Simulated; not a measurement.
**Formation energy and levels of the substitutional impurity Bi_Mg in MgF2 (P4_2/mnm)**

Wanted: the transition levels of a substitutional impurity in MgF2 (P4_2/mnm), from a cell of 72 host atoms with 1 Mg taken out and 1 Bi put in.

Main program and level: unnamed code; place-levels on PBEsol runs: charge-transition levels and formation energies with image-charge correction and potential alignment at the atomic sites; PAW set soft_1.

## (1) The starting structure

The cell holds 72 atoms: 23 Mg, 48 F and 1 Bi. Its edges and angles: a = 9.279 Å, b = 9.279 Å, c = 9.191 Å, α = 90.0°, β = 90.0°, γ = 90.0°. It derives from MgF2 (space group P4_2/mnm). Nearest the centre at fractional (0.500, 0.500, 0.667): Bi68 at 0.00 Å, F15 at 1.99 Å, F71 at 1.99 Å, F28 at 2.00 Å, F54 at 2.00 Å, F34 at 2.00 Å, F48 at 2.00 Å, Mg62 at 3.06 Å.

Screening for the image-charge correction: ε∞ = (2.03, 2.03, 2.06), ε0 = (5.73, 5.73, 4.84), from a response run on this crystal (DFPT, PBEsol) at that run's own cell.

The cell's shortest repeat is 9.2 Å.

## (2) The runs of each charge state

A transition level is the Fermi level at which two charge states cost the same, so each charge needs its own total energy, at its own relaxed structure.

Each atom starts 0.05 Å or so off its site in a random direction: a symmetric start keeps its symmetry, and would miss off-centre moves and Jahn–Teller distortions. Forces are taken at one point at (¼, ¼, ¼). The cell holds 1 electron more than the neutral one, with a uniform background that keeps it neutral on the whole.

The sampling was tested on the host first: at the k-points planned (1x1x1 shifted 0.25 0.25 0.25) its energy lies 0.000 eV an atom from the dense-mesh value, under the bound of 0.02 eV set for this test; that bounds the host's error, not the defect's.

One state's input; the others differ in charge, spin, start and seed, and in occupations where the table says so.

The input, qm1.relax/input.yaml:

```yaml
crystal:
  lattice:
    - [9.27873723, 0.0, 0.0]
    - [0.0, 9.27873723, 0.0]
    - [0.0, 0.0, 9.19092355]
  atoms:
    - { symbol: Mg, position: [0.25, 0.25, 0.16666667] }
    - { symbol: Mg, position: [0.0, 0.0, 0.0] }
[... 4 atom lines left out ...]
    - { symbol: Mg, position: [0.25, 0.25, 0.5] }
[... 5 atom lines left out ...]
    - { symbol: Mg, position: [0.25, 0.25, 0.83333333] }
[... 1 atom line left out ...]
    - { symbol: F, position: [0.34826869, 0.34826869, 0.66666667] }
[... 9 atom lines left out ...]
    - { symbol: Mg, position: [0.25, 0.75, 0.5] }
[... 2 atom lines left out ...]
    - { symbol: F, position: [0.40173131, 0.59826869, 0.5] }
[... 4 atom lines left out ...]
    - { symbol: F, position: [0.34826869, 0.84826869, 0.66666667] }
    - { symbol: F, position: [0.40173131, 0.59826869, 0.83333333] }
    - { symbol: F, position: [0.15173131, 0.65173131, 0.66666667] }
[... 7 atom lines left out ...]
    - { symbol: Mg, position: [0.75, 0.25, 0.5] }
[... 4 atom lines left out ...]
    - { symbol: F, position: [0.59826869, 0.40173131, 0.5] }
    - { symbol: Mg, position: [0.75, 0.25, 0.83333333] }
[... 1 atom line left out ...]
    - { symbol: F, position: [0.84826869, 0.34826869, 0.66666667] }
[... 1 atom line left out ...]
    - { symbol: F, position: [0.65173131, 0.15173131, 0.66666667] }
    - { symbol: F, position: [0.59826869, 0.40173131, 0.83333333] }
[... 1 atom line left out ...]
    - { symbol: Mg, position: [0.5, 0.5, 0.0] }
[... 4 atom lines left out ...]
    - { symbol: Mg, position: [0.75, 0.75, 0.5] }
    - { symbol: Mg, position: [0.5, 0.5, 0.33333333] }
[... 4 atom lines left out ...]
    - { symbol: Mg, position: [0.75, 0.75, 0.83333333] }
    - { symbol: Bi, position: [0.5, 0.5, 0.66666667] }
[... 2 atom lines left out ...]
    - { symbol: F, position: [0.65173131, 0.65173131, 0.66666667] }
    - { symbol: F, position: [0.59826869, 0.90173131, 0.83333333] }
  host:
    repeats: [2, 2, 3]
    atoms:
      - { symbol: Mg, position: [0.5, 0.5, 0.5] }
      - { symbol: Mg, position: [0.0, 0.0, 0.0] }
      - { symbol: F, position: [0.69653738, 0.69653738, 0.0] }
      - { symbol: F, position: [0.80346262, 0.19653738, 0.5] }
      - { symbol: F, position: [0.30346262, 0.30346262, 0.0] }
      - { symbol: F, position: [0.19653738, 0.80346262, 0.5] }
total_charge: -1
basis:
  ecutwfc: 420
  xc_grid: 2
hamiltonian:
  xc: pbesol
  pseudopotentials: { kind: paw, paw: { folder: soft_1 }, xc_functional: pbe }
kpoints:
  mp_grid: { grid: [1, 1, 1], shift: [0.25, 0.25, 0.25] }
scf:
  occupations: { method: fixed }
  max_iter: 60
output:
  forces: true
  charged_corrections:
    epsilon: [2.03, 2.03, 2.06]
    static_epsilon: [5.73, 5.73, 4.84]
    defect_position: [0.5, 0.5, 0.666667]
relax:
  f_tol: 0.02
  max_steps: 80
  random_displacement: { amplitude: 0.05, seed: 5596 }
checkpoint:
  write: "../qm1.relax.run"
  compress: false
  write_wavefunctions: true
  write_every: 100000
```

Command:

```bash
$ dft run input.yaml --threads 4 --pin off --max-ram 7536MiB --backend cpu --events-out ev --progress --plain --runs-dir out
```

Defect states can disperse in a cell of this size, so the energy is taken again at a 2×2×2 shifted mesh, on the relaxed structure.

The run of this state that the levels use, under PBEsol:

The input, qm1.point/input.yaml:

```yaml
crystal:
  checkpoint: "../qm1.relax.run"
  host: checkpoint
total_charge: -1
basis:
  ecutwfc: 420
  xc_grid: 2
hamiltonian:
  xc: pbesol
  pseudopotentials: { kind: paw, paw: { folder: soft_1 }, xc_functional: pbe }
kpoints:
  mp_grid: { grid: [2, 2, 2], shift: [0.5, 0.5, 0.5] }
scf:
  occupations: { method: fermi_dirac, width: 0.01 }
  max_iter: 60
output:
  forces: true
  eigenvalues: true
  charged_corrections:
    epsilon: [2.03, 2.03, 2.06]
    static_epsilon: [5.73, 5.73, 4.84]
    defect_position: [0.5, 0.5, 0.666667]
  eigenstates: { localisation: true }
  populations: true
  band_densities: [{ bands: [v1, v1] }, { bands: [c1, c1] }]
  write_density: true
  write_potential: true
  volumetric_format: npy
  elf: true
checkpoint:
  read: "../qm1.relax.run"
  write: "../qm1.point.run"
  compress: false
  write_wavefunctions: false
  write_every: 100000
```

Relaxations under PBEsol at one point at (¼, ¼, ¼); times on 4 threads of Intel Xeon Platinum 8375C at 2.90GHz (Ice Lake), shared host:

```csv
charge,moment (μB),occupations,outcome,steps,largest displacement against the far atoms (Å),time
−1,0,fixed,converged,15,0.66,2 min
0,1,fixed,converged,7,0.43,91 s
+1,0,fixed,converged,6,0.39,43 s
```

Single points under PBEsol at a 2×2×2 shifted mesh; times on 4 threads of Intel Xeon Platinum 8375C at 2.90GHz (Ice Lake), shared host:

```csv
charge,moment (μB),occupations,outcome,time
−1,0,fermi-dirac,converged,43 s
0,1,fermi-dirac,converged,85 s
+1,0,fermi-dirac,converged,37 s
```

Distances (Å) from Bi68 to the nearest atoms after relaxation with PBEsol:

```csv
charge,moment (μB),1.,2.,3.,4.,5.,6.
−1,0,F 2.24,F 2.29,F 2.29,F 2.40,F 2.77,F 2.77
0,1,F 2.25,F 2.26,F 2.35,F 2.35,F 2.36,F 2.36
+1,0,F 2.20,F 2.20,F 2.22,F 2.22,F 2.25,F 2.25
```

## (3) Placing the levels, PBEsol

A charged cell interacts with its images and the background, and its potential has another zero than the host's. place-levels removes the first by a point-charge model, screened by the static dielectric constant since the ions have relaxed around the charge, and the second by comparing potentials at atoms far from the defect.

The host is a run of the defect-free crystal in the same cutoffs, grids and k-points, so that basis and sampling errors cancel in part in the differences. Its band edges come from a run of the primitive cell that searches the zone for them. The host is run in a cell of 18 atoms on a matching mesh. Chemical potentials are energies per atom of Mg (hcp) and Bi (A7 rhombohedral), run with the same functional and cutoff.

The input, levels.point.yaml:

```yaml
host:
  run: host.point.run
  levels_from: { run: edges.point.run }
states: [qm1.point.run, q0_M1.point.run, qp1.point.run]
geometry_from:
  qm1.point.run: qm1.relax.run
  q0_M1.point.run: q0_M1.relax.run
  qp1.point.run: qp1.relax.run
  host.point.run: host.relax.run
chemical_potentials:
  Mg:
    energy: -1912.054729
    dataset: "<sha256 of the dataset>"
  Bi:
    energy: -12244.467737
    dataset: "<sha256 of the dataset>"
epsilon: [2.03, 2.03, 2.06]
static_epsilon: [5.73, 5.73, 4.84]
vertical:
  - { from: qm1.point.run, to: qm1.point_neutral.run }
  - { from: qp1.point.run, to: qp1.point_neutral.run }
```

Command:

```bash
$ dft place-levels levels.point.yaml -- --threads 4 --pin off --max-ram 7536MiB
```

Numbers of over 12 decimals in the logs are rounded to 6 here.

Log:

```text
[... repeated set-up lines and file paths are left out, and long positions are rounded to six places ...]
(+1/0) 5.447 eV above the valence edge, 1.441 eV under the conduction edge
(0/-1) 6.509 eV above the valence edge, 0.378 eV under the conduction edge
formation energy of charge +1: +2.146 eV with the Fermi level at the valence edge
formation energy of charge 0: +7.592 eV with the Fermi level at the valence edge
formation energy of charge -1: +14.102 eV with the Fermi level at the valence edge
vertical -1 to 0: no energy, since no alignment is typed
  the change from vertical[0].from (qm1.point.run) to vertical[0].to (qm1.point_neutral.run): by its potential at epsilon [2.03, 2.03, 2.06] it stands at 0.452 0.589 0.666, with an rms radius of about 2.0 Å (1.0 1.4 0.9 Å across the planes of the cell's [...]
vertical +1 to 0: no energy, since no alignment is typed
  the change from vertical[1].from (qp1.point.run) to vertical[1].to (qp1.point_neutral.run): by its potential at epsilon [2.03, 2.03, 2.06] it stands at 0.477 0.523 0.666, with an rms radius of about 2.7 Å (1.6 1.6 1.4 Å across the planes of the cell's [...]
  edges by pbesol of host.levels_from (edges.point.run), its mesh sampled to repeats of 27.57 Å (the valence edge +0.099 eV and the conduction edge -0.585 eV from those of the host's own run), gap 6.887 eV; the host is sampled to repeats of 26.12 Å
  the defect's cells are sampled to repeats of 26.12 Å, like sampling
  charge +1: -94763.2444 eV with its correction of +0.772 eV, at epsilon [5.73, 5.73, 4.84], aligned at sites: +0.3647 eV, mean over 37 atomic sites at or beyond 4.60 Å from the defect at [0.5000, 0.5000, 0.6667], with +0.000000 for the charge's moments and [...]
  charge 0: +0.000 eV for its dipole among its images, +0.000 omitted
  charge -1: -94746.8781 eV with its correction of +0.008 eV, at epsilon [5.73, 5.73, 4.84], aligned at sites: +0.3991 eV, mean over 37 atomic sites at or beyond 4.60 Å from the defect at [0.5000, 0.5000, 0.6667], with -0.044695 for the charge's moments and [...]
  of states[2] (qp1.point.run): it parts from the run at its places by a charge that spreads by about 1.6 Å along one vector (1.6 Å or more is wide), by its potential at epsilon [2.03, 2.03, 2.06], taken for that of held ions (one typed too small widens it), [...]
  of states[1] (q0_M1.point.run): its alignment with the host at atomic sites is doubtful: the mean over the far sites moves by +0.0530 eV from their farther parts to their nearer, more than 0.05 eV. [...]
  of states[0] (qm1.point.run): its alignment with the host at atomic sites is doubtful: the mean over the far sites moves by +0.0542 eV from their farther parts to their nearer, more than 0.05 eV. [...]
  of vertical[0].from (qm1.point.run): its displacements don't fall off away from the defect: farther atoms stand 0.04 Å off the host's places. [...]
  of vertical[0].to (qm1.point_neutral.run): its displacements don't fall off away from the defect: farther atoms stand 0.04 Å off the host's places. [...]
  of vertical[1].from (qp1.point.run): its displacements don't fall off away from the defect: farther atoms stand 0.032 Å off the host's places. [...]
  vertical[1].to (qp1.point_neutral.run): levels filled in part (TS 0.002 eV): its energy is of no whole electron's
  of vertical[1].to (qp1.point_neutral.run): its displacements don't fall off away from the defect: farther atoms stand 0.032 Å off the host's places. [...]
```

It took 0.3 s on 4 threads of Intel Xeon Platinum 8375C at 2.90GHz (Ice Lake), shared host.

Levels between the charges placed, in eV above the valence top:

|  | gap (eV) | (+1/0) | (0/−1) |
| --- | --- | --- | --- |
| PBEsol | 6.89 | 5.45 | 6.51 |

Corrections by state:

```csv
charge,moment (μB),image terms and alignment (eV),band filling (eV),ε used,"over the lowest of its charge, as the program ranks them, band filling apart (eV)"
+1,0.0,0.772,-,"principal values (4.84, 5.73, 5.73)",0.000
0,1.0,0.000,-,-,0.000
−1,0.0,0.008,-,"principal values (4.84, 5.73, 5.73)",0.000
```

The charged structures listed were also run neutral, and place-levels reads from each pair, by the potential or the spins, how wide the charge is by which they differ; that can be the carrier of either run.

```csv
charge,rms radius (Å),spread where it is widest against the cell (Å),wide from (Å),reading
+1,2.7,1.62,1.61,wide
−1,2.0,1.43,1.61,narrow
```

The neutral runs of these pairs need not share the spin of the lowest neutral state, and very wide values only mean spread over the cell.

From the program's caveats on the states, each cut to its opening words:

- charge +1: it parts from the run at its places by a charge that spreads by about 1.6 Å along one vector (1.6 Å or more is wide), by its potential at epsilon [2.03, 2.03, [...]
- charge +1: its alignment with the host at atomic sites is doubtful: the mean over the far sites moves by +0.0789 eV from their farther parts to their nearer, more than [...]
- charge +1: its displacements don't fall off away from the defect: farther atoms stand 0.032 Å off the host's places
- charge 0 (1 μB): its alignment with the host at atomic sites is doubtful: the mean over the far sites moves by +0.0530 eV from their farther parts to their nearer, more than [...]
- charge 0 (1 μB): its displacements don't fall off away from the defect: farther atoms stand 0.019 Å off the host's places
- charge 0 (1 μB): flagged: stability check not made
- charge −1: its alignment with the host at atomic sites is doubtful: the mean over the far sites moves by +0.0542 eV from their farther parts to their nearer, more than [...]
- charge −1: its displacements don't fall off away from the defect: farther atoms stand 0.04 Å off the host's places

Chemical potentials of the elements' reference phases, run alike. Formation energies (elemental references), with the Fermi level at the valence top and at the conduction bottom (gap 6.89 eV):

| charge | at valence top (eV) | at conduction bottom (eV) | correction included (eV) |
| --- | --- | --- | --- |
| +1 | 2.15 | 9.03 | 0.77 |
| 0 | 7.59 | 7.59 | 0.00 |
| −1 | 14.10 | 7.21 | 0.01 |

```json
{"Fermi level (eV)": "0.00", "lowest formation energy (eV)": "2.15"}
{"Fermi level (eV)": "0.63", "lowest formation energy (eV)": "2.77"}
{"Fermi level (eV)": "1.25", "lowest formation energy (eV)": "3.40"}
{"Fermi level (eV)": "1.88", "lowest formation energy (eV)": "4.02"}
{"Fermi level (eV)": "2.50", "lowest formation energy (eV)": "4.65"}
{"Fermi level (eV)": "3.13", "lowest formation energy (eV)": "5.27"}
{"Fermi level (eV)": "3.76", "lowest formation energy (eV)": "5.91"}
{"Fermi level (eV)": "4.38", "lowest formation energy (eV)": "6.53"}
{"Fermi level (eV)": "5.01", "lowest formation energy (eV)": "7.16"}
{"Fermi level (eV)": "5.64", "lowest formation energy (eV)": "7.59"}
{"Fermi level (eV)": "6.26", "lowest formation energy (eV)": "7.59"}
{"Fermi level (eV)": "6.89", "lowest formation energy (eV)": "7.21"}
```

## (4) The same at the relaxations' own k-points

The relaxations' own energies give the levels at their sampling, for comparison.

The input, levels.relax_mesh.yaml:

```yaml
host:
  run: host.relax.run
  levels_from: { run: edges.relax.run }
states: [qm1.relax.run, q0_M1.relax.run, qp1.relax.run]
chemical_potentials:
  Mg:
    energy: -1912.054729
    dataset: "<sha256 of the dataset>"
  Bi:
    energy: -12244.467737
    dataset: "<sha256 of the dataset>"
```

Command:

```bash
$ dft place-levels levels.relax_mesh.yaml -- --threads 4 --pin off --max-ram 7536MiB
```

Log:

```text
(+1/0) 5.449 eV above the valence edge, 1.438 eV under the conduction edge
(0/-1) 6.515 eV above the valence edge, 0.372 eV under the conduction edge
formation energy of charge +1: +2.147 eV with the Fermi level at the valence edge
formation energy of charge 0: +7.596 eV with the Fermi level at the valence edge
formation energy of charge -1: +14.111 eV with the Fermi level at the valence edge
  edges by pbesol of host.levels_from (edges.relax.run), its mesh sampled to repeats of 27.57 Å (the valence edge +0.099 eV and the conduction edge -0.585 eV from those of the host's own run), gap 6.887 eV; the host is sampled to repeats of 13.06 Å
[... the lines on each state left out ...]
```

It took 0.11 s on 4 threads.

Levels between neighbouring charges, in eV above the valence top:

```
                        gap (eV)  (+1/0)  (0/−1)
one point at (¼, ¼, ¼)      6.89    5.45    6.52
  a 2×2×2 shifted mesh      6.89    5.45    6.51
```

Going from one point at (¼, ¼, ¼) to a 2×2×2 shifted mesh moves the levels that carry no band-filling term by up to 0.01 eV and formation energies against the elements by up to 0.01 eV.

## (5) What came out

| Property | Result |
| --- | --- |
| gap of the host | 6.89 eV (PBEsol) |
| level (plus 1/0) | 5.45 eV above the valence top |
| level (0/minus 1) | 6.51 eV above the valence top |
| lowest of the charges placed, just above the valence top (0.02 eV) | +1 |
| lowest of the charges placed, just below the conduction bottom (0.02 eV) | −1 |
| lowest formation energy at mid-gap of the charges run, elemental references | 5.59 eV |

Of the charges placed (−1, 0 and +1), the lowest changes at 5.45 eV (+1/0) and 6.51 eV (0/−1) above the valence top, in a gap of 6.89 eV. Charges above +1 and below −1 were not placed, so these runs say nothing of levels that involve them. States placed: +1 at 0 μB; 0 at 1 μB; −1 at 0 μB. Other spin states or structures, where not listed, weren't placed. Bi is taken at its element; compounds, which aren't counted here, bound the chemical potentials and would shift these formation energies. Going from one point at (¼, ¼, ¼) to a 2×2×2 shifted mesh moves the levels that carry no band-filling term by up to 0.01 eV and formation energies against the elements by up to 0.01 eV. The program doubts the alignment of potentials for at least one state, a sign that the cell is small. Keep in mind: PBEsol makes the gap too small and tends to spread out bound carriers; where a gas molecule sets a chemical potential or the host's formation energy, its binding is uncorrected; spin–orbit coupling, which can matter with heavy atoms, is left out.

[Logs are printed without paths, hosts, clocks, repeated set-up lines and the standing remarks that a program may print on its own settings, such as how far it seeks lower states.]

[Hosts, paths, dates, database ids (printed as entryN), source tags and the programs' standing remarks are cut or masked in the printed files.]

[Where a table of states has a column of steps, it counts the stored structures, which are thinned; the runs took as many ionic steps or more.]

[A defect's name tells the site on which it was built; relaxed atoms can leave that site.]

[For some hosts the program warned that the k-mesh of the response run may be too coarse for force constants and the static dielectric constant; such warnings are not shown here.]
